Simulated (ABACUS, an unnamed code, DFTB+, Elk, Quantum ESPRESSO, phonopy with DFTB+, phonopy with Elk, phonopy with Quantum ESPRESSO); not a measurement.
**Sn (Fd-3m): zone-centre modes from displaced atoms**

Wanted: relaxed cell and Γ modes of Sn (Fd-3m), from more than one program.

Calculated with the unnamed code; DFT PBE, scalar-relativistic, plane waves, PAW (first level).

The database entry behind the starting cell differs from later determinations by our own check (about 0.3 % short, nanocrystals), so it need not match the best structure at ambient conditions.

### 1. Set-up

Symmetry: Fd-3m, No. 227, cubic system. Conventional cell: a = 6.467 Å, b = 6.467 Å, c = 6.467 Å, α = 90.00°, β = 90.00°, γ = 90.00°. Sn has 4 Sn at 2.80 Å nearest.

As a file:

```cif
data_structure
_symmetry_space_group_name_H-M 'Fd-3m:1'
_symmetry_Int_Tables_number 227
_cell_length_a 6.4667
_cell_length_b 6.4667
_cell_length_c 6.4667
_cell_angle_alpha 90.000
_cell_angle_beta 90.000
_cell_angle_gamma 90.000
_cell_volume 270.42
loop_
_atom_site_label
_atom_site_type_symbol
_atom_site_symmetry_multiplicity
_atom_site_Wyckoff_symbol
_atom_site_fract_x
_atom_site_fract_y
_atom_site_fract_z
_atom_site_occupancy
Sn1 Sn 8 b 0.00000 0.50000 0.00000 1
```

### 2. A probe with smearing

A cheap run with smearing and empty bands tells whether the crystal has a gap, which sets the smearing width and the k meshes later on.

input.yaml

```yaml
crystal:
  lattice:
    - [-3.2333428, 0.0, 3.2333428]
    - [0.0, 3.2333428, 3.2333428]
    - [-3.2333428, 3.2333428, 0.0]
  atoms:
    - { symbol: Sn, position: [0.5, 0.5, 0.5] }
    - { symbol: Sn, position: [0.25, 0.25, 0.25] }
kpoints:
  mp_grid: { grid: [6, 6, 6] }
hamiltonian:
  xc: pbe
scf:
  occupations: { method: gaussian, width: 0.1 }
output:
  forces: true
  stress: true
  eigenvalues: true
```

Run with:

```sh
dft run input.yaml --threads 2 --pin off --max-ram 5120MiB --backend cpu --events-out ev --progress --plain --runs-dir out
```

Numbers of over 12 decimals in the logs are rounded to 6 here.

What it wrote:

```text
Engine: dft, x86_64-unknown-linux-gnu
Pseudopotentials: kind: paw
Pseudopotential: Sn, paw, valence charge 14, recommended cutoff 420 eV (normal), Sn.paw
Functional definition: PBE
  parameter kappa = 0.804
  parameter beta = 0.066725
  exchange = pbe_x(kappa = kappa, mu = beta*pi^2/3)
  correlation = pbe_c(beta = beta)
Crystal: 2 atoms, lattice volume = 67.606 Å³
Basis set: ecut = 420 eV, 1363 PW (Γ), exchange–correlation on 64×64×64 points (8 copies of the dense FFT grid, shifted against one another)
Bands: 18, of which v1, the nominal top of the filled ones, is band 14 counted from 1 (13 counted from 0)
Symmetry: 48 space group operations
Space group: Fd-3m (ITA 227), of the structure as read, at distance tolerance 4.1e-5 Å
k-points: 16 of 216
Non-local potential: Sn, projectors of the file, l = 0: 2, l = 1: 2, l = 2: 2, l = 3: 2
[...]
E_aug_tail   = -0.000001  (compensation charges beyond the density's cutoff)
  E_ewald      = -2351.022677
  E_smearing   = -0.001450  (= −TS)
  E_closure    = -0.000000  (closes the sum)
  Σ components = -12048.324633   (vs F -12048.324633, Δ=0.00e0)
--- Forces (eV/Å), atoms counted from 1 ---
  atom   1  Sn     0.00000000    -0.00000000     0.00000000
  atom   2  Sn    -0.00000000    -0.00000000     0.00000000
  max |Σ_I F_I| component: 1.62e-17 eV/Å
--- Stress (GPa, compression-positive) ---
        3.880614      -0.000000       0.000000
       -0.000000       3.880614      -0.000000
       -0.000000      -0.000000       3.880614
  P = ⅓ Tr σ = 3.8806 GPa (38.806 kbar)
--- Band table (eV; the first three rows and the last of 16) ---
  k-point 0: bands = [... 10 lower, -2.7046, 7.4125, 8.0577, 8.0577, 8.0577, 10.1313, 10.1313, 10.1313]
  k-point 1: bands = [... 10 lower, -2.4347, 5.1772, 7.6069, 7.6069, 8.5575, 10.7041, 10.7041, 11.3601]
  k-point 2: bands = [... 10 lower, -1.6928, 2.8322, 7.0456, 7.0456, 8.1594, 11.1923, 11.1923, 13.6494]
  k-point 15: bands = [... 10 lower, 0.4714, 0.4714, 5.0117, 5.0117, 10.2702, 10.2702, 13.3674, 13.3674]
[key lines of the parts left out:]
SCF converged after 6 iterations
Free energy (F): -12048.324633 eV
Fermi energy:    7.971252 eV
```

The job ended after 0.76 s (2 threads of AMD EPYC 7R43, shared host; peak memory 0.33 GiB; 1.2 s of CPU time).

Worked out from the results:

- pressure: 3.881 GPa
- volume per atom: 33.80 Å³
- gap on the k-mesh: 0 eV

No gap opens on this mesh, so smearing is kept; the start stands at 3.9 GPa.

### 3. Relaxation

Harmonic phonons need atoms free of forces, and the cell at zero pressure is wanted, so the reference level first brings cell and atoms to rest.

Edit input.yaml of step 2 so:

```diff
@@ -9,3 +9,3 @@
 kpoints:
-  mp_grid: { grid: [6, 6, 6] }
+  mp_grid: { grid: [12, 12, 12] }
 hamiltonian:
@@ -18 +18,6 @@
   eigenvalues: true
+relax:
+  adjacent_minimum: "off"
+  f_tol: 0.005
+  max_steps: 80
+  cell: { stress_tol: 0.05 }
```

What it wrote:

```text
[...]
Crystal: 2 atoms, lattice volume = 67.606 Å³
Basis set: ecut = 420 eV, 1363 PW (Γ), exchange–correlation on 64×64×64 points (8 copies of the dense FFT grid, shifted against one another)
Bands: 18, of which v1, the nominal top of the filled ones, is band 14 counted from 1 (13 counted from 0)
Symmetry: 48 space group operations
[...]
k-points: 72 of 1728
[...]
SCF iter   1: F=—  HF=-12048.359814 eV  |F-HF|=—  |Δ(HF+E_count)|=         —  Δρ=6.95e-4  dr2=3.88e-4  ethr=1.77e-3  ⟨swp⟩=5.8  Hψ=6810  notcnv=0
[...]
SCF iter   7: F=-12048.358990 eV  HF=-12048.358990 eV  |F-HF|=8.35e-9  |Δ(HF+E_count)|=   2.82e-7  Δρ=5.23e-6  dr2=1.68e-8  ethr=3.57e-10  ⟨swp⟩=3.9  Hψ=5436  notcnv=0
SCF 1 converged in 7 iterations: F = -12048.358990 eV  dr2 = 1.68e-8
[...]
relax step   1: F+E_penalty+E_count = -12048.35898957 eV  Δ(F+E_penalty+E_count) = +0.000e0 eV  max|allowed force component| = 6.939e-18 eV/Å  Δτ_max = 0.0000 Å  P = +3.794 GPa  Ω = 67.606 Å³  (7 SCF iters, dr2 threshold 1.00e-7 eV, accepted)
[...]
relax step   2: F+E_penalty+E_count = -12048.40808754 eV  Δ(F+E_penalty+E_count) = -4.910e-2 eV  max|allowed force component| = 4.395e-17 eV/Å  Δτ_max = 0.0000 Å  P = -1.432 GPa  Ω = 77.107 Å³  energy of the carried Pulay correction = -1.600e-3 eV  (6 SCF iters, dr2 threshold 2.00e-7 eV, accepted)
[...]
relax step   4: F+E_penalty+E_count = -12048.42443675 eV  Δ(F+E_penalty+E_count) = -5.034e-4 eV  max|allowed force component| = 5.089e-17 eV/Å  Δτ_max = 0.0000 Å  P = +0.022 GPa  Ω = 73.674 Å³  energy of the carried Pulay correction = -1.047e-3 eV  (5 SCF iters, dr2 threshold 1.54e-7 eV, accepted)
[...]
relax step   5: F+E_penalty+E_count = -12048.42537873 eV  Δ(F+E_penalty+E_count) = -9.420e-4 eV  max|allowed force component| = 2.544e-17 eV/Å  Δτ_max = 0.0000 Å  P = +0.015 GPa  Ω = 73.674 Å³  stress off target by 1.52e-2 GPa  SCF on the basis re-selected at this cell (its energy is not comparable with the rows above)  (6 SCF iters)
basis re-selected at this cell: Δ(F+E_penalty+E_count) = -9.420e-4 eV, ΔP = -0.007 GPa vs the last step (what re-selecting the basis moved, of the pressure what is left beyond the Pulay correction that the steps carried, after the strain that the cell walked since its last selection, with what the two solves' SCF thresholds leave and, on support functions, any second-order correction that the steps lacked; it is no m [...]
SCF converged after 6 iterations
Free energy (F): -12048.425379 eV
[...]
Internal energy: -12048.424081 eV  (E = F + TS)
E sigma→0 (E₀):  -12048.424730 eV
Entropy (-TS):   -0.001298 eV (-0.649 meV/atom)
Fermi energy:    6.884232 eV
[...]
--- Stress (GPa, compression-positive) ---
        0.015191       0.000000       0.000000
        0.000000       0.015191       0.000000
       -0.000000       0.000000       0.015191
  P = ⅓ Tr σ = 0.0152 GPa (0.152 kbar)
--- Band table (eV; the first three rows and the last of 72) ---
  k-point 0: bands = [... 10 lower, -3.2141, 5.7617, 6.9938, 6.9938, 6.9938, 9.0553, 9.0553, 9.0553]
  k-point 1: bands = [... 10 lower, -3.1518, 5.1125, 6.8690, 6.8690, 7.2569, 9.2186, 9.2186, 9.2971]
  k-point 2: bands = [... 10 lower, -2.9680, 4.0200, 6.5977, 6.5977, 7.2912, 9.5725, 9.5725, 10.0639]
  k-point 71: bands = [... 10 lower, -0.3163, -0.3163, 4.1700, 4.1700, 10.1108, 10.1108, 10.9158, 10.9158]
--- Relaxed structure (4 steps of the walk, 4 accepted, 1 SCFs on fresh bases) ---
  F+E_penalty+E_count = -12048.42537873 eV   max|allowed force component| = 2.544e-17 eV/Å   (the final SCF, on the basis selected at the relaxed cell)
  cell:  # Å, volume = 73.6742 Å³
    - [-3.327325, 0, 3.327325]
    - [0, 3.327325, 3.327325]
    - [-3.327325, 3.327325, 0]
  atoms:
    - { symbol: Sn, position: [0.5, 0.5, 0.5] }
    - { symbol: Sn, position: [0.25, 0.25, 0.25] }
```

Wall time 14 s (2 threads); peak memory 0.43 GiB.

Relaxation path:

| step | energy less that of the first step (eV) | largest force component (eV/Å) | pressure (GPa) | volume (Å³) |
| --- | --- | --- | --- | --- |
| 1 | 0.0000 | 0.0000 | 3.79 | 67.61 |
| 2 | -0.0491 | 0.0000 | -1.43 | 77.11 |
| 3 | -0.0649 | 0.0000 | -0.25 | 74.25 |
| 4 | -0.0654 | 0.0000 | 0.02 | 73.67 |
| 5* | -0.0664 | 0.0000 | 0.02 | 73.67 |

Relaxation steps marked * repeat the geometry before them on a plane-wave basis chosen anew for their cell, so energy and pressure can jump there.

Forces are held to the 48 operations that the run works with; a distortion that breaks them can't arise in this run.

| conventional cell, symmetrised | before | after | change |
| --- | --- | --- | --- |
| a (Å) | 6.467 | 6.655 | +2.9 % |
| b (Å) | 6.467 | 6.655 | +2.9 % |
| c (Å) | 6.467 | 6.655 | +2.9 % |
| volume (Å³/atom) | 33.80 | 36.84 | +9.0 % |

The relaxed structure:

```
Sn
1.0
    -3.32732    0.00000    3.32732
     0.00000    3.32732    3.32732
    -3.32732    3.32732    0.00000
Sn
2
Direct
  0.50000 0.50000 0.50000
  0.25000 0.25000 0.25000
```

Worked out from the results:

```
pressure        : 0.01519 GPa
volume per atom : 36.84 Å³
```

### 4. Relaxing the cell and atoms

The search is taken up again from its last cell.

input.yaml, the sections that differ from step 3:

```yaml
crystal:
  lattice:
    - [-3.3273248818, 0.0, 3.3273248818]
    - [0.0, 3.3273248818, 3.3273248818]
    - [-3.3273248818, 3.3273248818, 0.0]
  atoms:
    - { symbol: Sn, position: [0.5, 0.5, 0.5] }
    - { symbol: Sn, position: [0.25, 0.25, 0.25] }
# kpoints, hamiltonian, scf, output, relax: as in step 3
```

What it wrote:

```text
[...]
Crystal: 2 atoms, lattice volume = 73.674 Å³
Basis set: ecut = 420 eV, 1459 PW (Γ), exchange–correlation on 64×64×64 points (8 copies of the dense FFT grid, shifted against one another)
Bands: 18, of which v1, the nominal top of the filled ones, is band 14 counted from 1 (13 counted from 0)
Symmetry: 48 space group operations
[...]
k-points: 72 of 1728
[...]
SCF iter   1: F=—  HF=-12048.426136 eV  |F-HF|=—  |Δ(HF+E_count)|=         —  Δρ=8.46e-4  dr2=1.05e-3  ethr=1.77e-3  ⟨swp⟩=6.0  Hψ=6735  notcnv=0
[...]
SCF iter   7: F=-12048.425379 eV  HF=-12048.425379 eV  |F-HF|=1.18e-8  |Δ(HF+E_count)|=   1.81e-7  Δρ=2.73e-6  dr2=3.47e-9  ethr=3.57e-10  ⟨swp⟩=6.6  Hψ=6257  notcnv=0
SCF 1 converged in 7 iterations: F = -12048.425379 eV  dr2 = 3.47e-9
[...]
relax step   1: F+E_penalty+E_count = -12048.42537873 eV  Δ(F+E_penalty+E_count) = +0.000e0 eV  max|allowed force component| = 6.939e-18 eV/Å  Δτ_max = 0.0000 Å  P = +0.015 GPa  Ω = 73.674 Å³  (7 SCF iters, dr2 threshold 1.00e-7 eV, accepted)
[...]
eigensolver tolerance schedule: the retry pair's looser diagonalisation over-reported the residual by 19349.57 of it (diagonalisation noise at an unbounded share of the residual, at the tolerance the schedule requests for it); recorded, not acted on — ethr = c·dr2/N_el stays at c = 1.0e-1
[...]
SCF 2 converged in 5 iterations: F = -12048.425379 eV  dr2 = 3.03e-12
relax step   2: F+E_penalty+E_count = -12048.42537873 eV  Δ(F+E_penalty+E_count) = -3.154e-9 eV  max|allowed force component| = 4.626e-18 eV/Å  Δτ_max = 0.0000 Å  P = +0.015 GPa  Ω = 73.674 Å³  stress off target by 1.52e-2 GPa  SCF on the basis re-selected at this cell (its energy is not comparable with the rows above)  (5 SCF iters)
[...]
SCF converged after 5 iterations
Free energy (F): -12048.425379 eV
[...]
Internal energy: -12048.424081 eV  (E = F + TS)
E sigma→0 (E₀):  -12048.424730 eV
Entropy (-TS):   -0.001298 eV (-0.649 meV/atom)
Fermi energy:    6.884236 eV
[...]
--- Stress (GPa, compression-positive) ---
        0.015183      -0.000000       0.000000
        0.000000       0.015183      -0.000000
        0.000000       0.000000       0.015183
  P = ⅓ Tr σ = 0.0152 GPa (0.152 kbar)
--- Band table (eV; the first three rows and the last of 72) ---
  k-point 0: bands = [... 10 lower, -3.2141, 5.7617, 6.9938, 6.9938, 6.9938, 9.0553, 9.0553, 9.0553]
  k-point 1: bands = [... 10 lower, -3.1518, 5.1125, 6.8690, 6.8690, 7.2569, 9.2186, 9.2186, 9.2971]
  k-point 2: bands = [... 10 lower, -2.9680, 4.0200, 6.5978, 6.5978, 7.2912, 9.5725, 9.5725, 10.0639]
  k-point 71: bands = [... 10 lower, -0.3163, -0.3163, 4.1700, 4.1700, 10.1108, 10.1108, 10.9158, 10.9158]
--- Relaxed structure (1 steps of the walk, 1 accepted, 1 SCFs on fresh bases) ---
[...]
cell:  # Å, volume = 73.6742 Å³
    - [-3.3273248818, 0.0, 3.3273248818]
    - [0.0, 3.3273248818, 3.3273248818]
    - [-3.3273248818, 3.3273248818, 0.0]
  atoms:
    - { symbol: Sn, position: [0.500000, 0.500000, 0.500000] }
    - { symbol: Sn, position: [0.250000, 0.250000, 0.250000] }
```

Wall time 6.9 s (2 threads); peak memory 0.43 GiB; 13 s of CPU time.

Little changed from the start: no atom moved by 0.005 Å and no cell edge by 0.1 %.

Worked out from the results:

| Quantity | Value |
| --- | --- |
| pressure | 0.01518 GPa |

### 5. Tight relaxation

Linear response wants forces and stress near zero, so the relaxation is tightened. Mesh or smearing change with it, which can move the cell a little.

input.yaml, the sections that differ from step 4:

```yaml
scf:
  occupations: { method: methfessel_paxton, width: 0.15 }
relax:
  adjacent_minimum: "off"
  f_tol: 0.001
  max_steps: 60
  cell: { stress_tol: 0.01 }
# crystal, kpoints, hamiltonian, output: as in step 4
```

What it wrote:

```text
[...]
Crystal: 2 atoms, lattice volume = 73.674 Å³
Basis set: ecut = 420 eV, 1459 PW (Γ), exchange–correlation on 64×64×64 points (8 copies of the dense FFT grid, shifted against one another)
Bands: 18, of which v1, the nominal top of the filled ones, is band 14 counted from 1 (13 counted from 0)
Symmetry: 48 space group operations
[...]
k-points: 72 of 1728
[...]
SCF iter   1: F=—  HF=-12048.425661 eV  |F-HF|=—  |Δ(HF+E_count)|=         —  Δρ=8.46e-4  dr2=1.05e-3  ethr=1.77e-3  ⟨swp⟩=5.4  Hψ=6486  notcnv=0
[...]
SCF iter   7: F=-12048.424903 eV  HF=-12048.424903 eV  |F-HF|=1.24e-8  |Δ(HF+E_count)|=   1.66e-7  S|Δr|=    0.00e0  Δρ=2.46e-6  dr2=2.90e-9  ethr=3.57e-10  ⟨swp⟩=6.6  Hψ=6364  notcnv=0
SCF 1 converged in 7 iterations: F = -12048.424903 eV  dr2 = 2.90e-9
[...]
relax step   1: F+E_penalty+E_count = -12048.42490329 eV  Δ(F+E_penalty+E_count) = +0.000e0 eV  max|allowed force component| = 4.626e-18 eV/Å  Δτ_max = 0.0000 Å  P = +0.013 GPa  Ω = 73.674 Å³  (7 SCF iters, dr2 threshold 1.00e-7 eV, accepted)
[...]
relax step   2: F+E_penalty+E_count = -12048.42489936 eV  Δ(F+E_penalty+E_count) = +3.929e-6 eV  max|allowed force component| = 1.616e-17 eV/Å  Δτ_max = 0.0000 Å  P = -0.004 GPa  Ω = 73.708 Å³  energy of the carried Pulay correction = -4.878e-6 eV  (5 SCF iters, dr2 threshold 3.99e-10 eV, accepted)
[...]
relax step   3: F+E_penalty+E_count = -12048.42490863 eV  Δ(F+E_penalty+E_count) = -9.275e-6 eV  max|allowed force component| = 1.616e-17 eV/Å  Δτ_max = 0.0000 Å  P = -0.004 GPa  Ω = 73.708 Å³  stress off target by 3.75e-3 GPa  SCF on the basis re-selected at this cell (its energy is not comparable with the rows above)  (7 SCF iters)
[...]
SCF converged after 7 iterations
Stability not checked: this state was not tested for a lower state beside it, because cold or Methfessel-Paxton smearing, or corrected tetrahedra, fill the levels in a way that the test cannot read (fill_not_monotonic; see scf.lower_state_search)
Free energy (F): -12048.424909 eV
[...]
Internal energy: -12048.424477 eV  (E = F + TS)
E sigma→0 (E₀):  -12048.424801 eV
Entropy (-TS):   -0.000431 eV (-0.216 meV/atom)
Fermi energy:    6.874467 eV
[...]
--- Stress (GPa, compression-positive) ---
       -0.003752      -0.000000       0.000000
       -0.000000      -0.003752       0.000000
        0.000000       0.000000      -0.003752
  P = ⅓ Tr σ = -0.0038 GPa (-0.038 kbar)
--- Band table (eV; the first three rows and the last of 72) ---
  k-point 0: bands = [... 10 lower, -3.2167, 5.7533, 6.9884, 6.9884, 6.9884, 9.0498, 9.0498, 9.0498]
  k-point 1: bands = [... 10 lower, -3.1544, 5.1054, 6.8637, 6.8637, 7.2507, 9.2130, 9.2130, 9.2913]
  k-point 2: bands = [... 10 lower, -2.9707, 4.0139, 6.5927, 6.5927, 7.2849, 9.5667, 9.5667, 10.0574]
  k-point 71: bands = [... 10 lower, -0.3204, -0.3204, 4.1664, 4.1664, 10.1040, 10.1040, 10.9102, 10.9102]
--- Relaxed structure (2 steps of the walk, 2 accepted, 1 SCFs on fresh bases) ---
[...]
cell:  # Å, volume = 73.7082 Å³
    - [-3.327836, 0, 3.327836]
    - [0, 3.327836, 3.327836]
    - [-3.327836, 3.327836, 0]
  atoms:
    - { symbol: Sn, position: [0.5, 0.5, 0.5] }
    - { symbol: Sn, position: [0.25, 0.25, 0.25] }
```

Elapsed: 9.8 s, on 2 threads; peak memory 0.43 GiB; 19 s of CPU time.

Little changed from the start: no atom moved by 0.005 Å and no cell edge by 0.1 %.

Numbers from this step:

```yaml
pressure: -0.003752 GPa
volume_per_atom: 36.85 Å³
```

The pressure is down to 0.004 GPa, small enough for phonons.

### 6. Linear response in the unnamed code

Linear response needs no supercell and no finite shift, so it serves as the reference.

input.yaml

```yaml
crystal:
  lattice:
    - [-3.3278355024, 0.0, 3.3278355024]
    - [0.0, 3.3278355024, 3.3278355024]
    - [-3.3278355024, 3.3278355024, 0.0]
  atoms:
    - { symbol: Sn, position: [0.5, 0.5, 0.5] }
    - { symbol: Sn, position: [0.25, 0.25, 0.25] }
kpoints:
  mp_grid: { grid: [12, 12, 12] }
hamiltonian:
  xc: pbe
scf:
  occupations: { method: fermi_dirac, width: 0.1 }
output:
  eigenvalues: true
phonons:
  method: dfpt
```

What it wrote:

```text
zone centre: on kpoints.mp_grid the ground state, and the responses unless they are solved on pairs of k-points, stand on 163 of the mesh's 1728 k-points, reduced under 8 symmetry operations, with k and −k counted as one. Each operation leaves every solved displacement unchanged or reverses it
[...]
Crystal: 2 atoms, lattice volume = 73.708 Å³
Basis set: ecut = 420 eV, 1459 PW (Γ), exchange–correlation on 64×64×64 points (8 copies of the dense FFT grid, shifted against one another)
Bands: 18, of which v1, the nominal top of the filled ones, is band 14 counted from 1 (13 counted from 0)
Symmetry: 48 space group operations
k-points: 163 of 1728 (irreducible under 8 space group operations, time reversal used)
[...]
SCF iter   1: F=—  HF=-12048.428946 eV  |F-HF|=—  |Δ(HF+E_count)|=         —  Δρ=8.47e-4  dr2=1.07e-3  ethr=1.77e-3  ⟨swp⟩=6.0  Hψ=15245  notcnv=0
[...]
SCF iter  10: F=-12048.428193 eV  HF=-12048.428193 eV  |F-HF|=1.82e-12  |Δ(HF+E_count)|=  1.27e-11  Δρ=1.65e-8  dr2=1.95e-13  ethr=1.00e-12  ⟨swp⟩=6.3  Hψ=13484  notcnv=0
SCF 1 converged in 10 iterations: F = -12048.428193 eV  dr2 = 1.95e-13
[...]
DFPT response loops at Γ: preconditioner auto → Kerker (q_TF=auto, 2.322 Å⁻¹) (partly filled bands, converged f_vac=0.111); β = 1.00, the filter's whole step (`scf.mixing.beta` (0.50) is not read by the response loops under this deck's `scf.mixing.preconditioner`; to damp them name `kerker` or `kerker_dos`, under which they read `scf.mixing.beta`, and type it under 1.00, their step now; both keys bind the ground state too); Broyden in place of MSR1
SCF converged after 10 iterations
Free energy (F): -12048.428193 eV
[...]
Internal energy: -12048.421718 eV  (E = F + TS)
E sigma→0 (E₀):  -12048.424955 eV
Entropy (-TS):   -0.006475 eV (-3.237 meV/atom)
Fermi energy:    6.909834 eV
[...]
--- Band table (eV; the first three rows and the last of 163) ---
  k-point 0: bands = [... 10 lower, -3.2169, 5.7530, 6.9881, 6.9881, 6.9881, 9.0497, 9.0497, 9.0497]
  k-point 1: bands = [... 10 lower, -3.1547, 5.1051, 6.8634, 6.8634, 7.2504, 9.2128, 9.2128, 9.2911]
  k-point 2: bands = [... 10 lower, -2.9709, 4.0137, 6.5924, 6.5924, 7.2847, 9.5665, 9.5665, 10.0571]
  k-point 162: bands = [... 10 lower, -0.3661, -0.3661, 4.6774, 4.6774, 7.8031, 7.8031, 14.1521, 14.1521]
--- Phonons (Γ-DFPT): 1 representative perturbation + reference, on 163 of 1728 k-points (Σ response iterations 3) ---
  k mesh reduced under 8 symmetry operations, with k and −k counted as one. Each operation leaves every solved displacement unchanged or reverses it
  ASR residual: 3.000e-5 → 0.000e0 eV/Å²; symmetrization residual: 2.395e-12 eV/Å²
  ASR residual per site (eV/Å²): 3.00e-5 3.00e-5
  Γ frequencies (cm⁻¹): 0.00 0.00 0.00 172.97 172.97 172.97
  non-analytic LO–TO correction: not included (Born effective charges unavailable; polar crystals: no LO–TO splitting at Γ)
```

Run time: 29 s. Hardware: 2 threads; peak memory 0.94 GiB; 55 s of CPU time.

Worked out from the results:

* sum-rule residual before enforcement: 3.00e-5 eV/Å²
* highest optical zone-centre mode (no LO-TO term): 173.0 cm⁻¹
* lowest optical zone-centre mode: 173.0 cm⁻¹

No LO-TO term; unit eigenvectors of the mass-weighted matrix. Modes at Γ:

| mode | frequency (cm⁻¹) | symmetry |
| --- | --- | --- |
| 1 | 0.0 | T1u |
| 2 | 0.0 | T1u |
| 3 | 0.0 | T1u |
| 4 | 173.0 | T2g |
| 5 | 173.0 | T2g |
| 6 | 173.0 | T2g |

Displacements in mode 6 (173.0 cm⁻¹), the largest set to 1:
```
Sn1  0.00  0.00  1.00
Sn2  0.00  0.00 -1.00
```

The lowest optical mode at Γ lies at 173 cm⁻¹.

[end of part 1 of 3]

[Host names and launcher messages were left out of these logs when they were recorded.]

[Logs are printed without paths, hosts, clocks, repeated set-up lines and the standing remarks that a program may print on its own settings, such as how far it seeks lower states.]

[Hosts, paths, dates, database ids (printed as entryN), source tags and the programs' standing remarks are cut or masked in the printed files.]

[This study's Quantum ESPRESSO runs used version 7.5.]
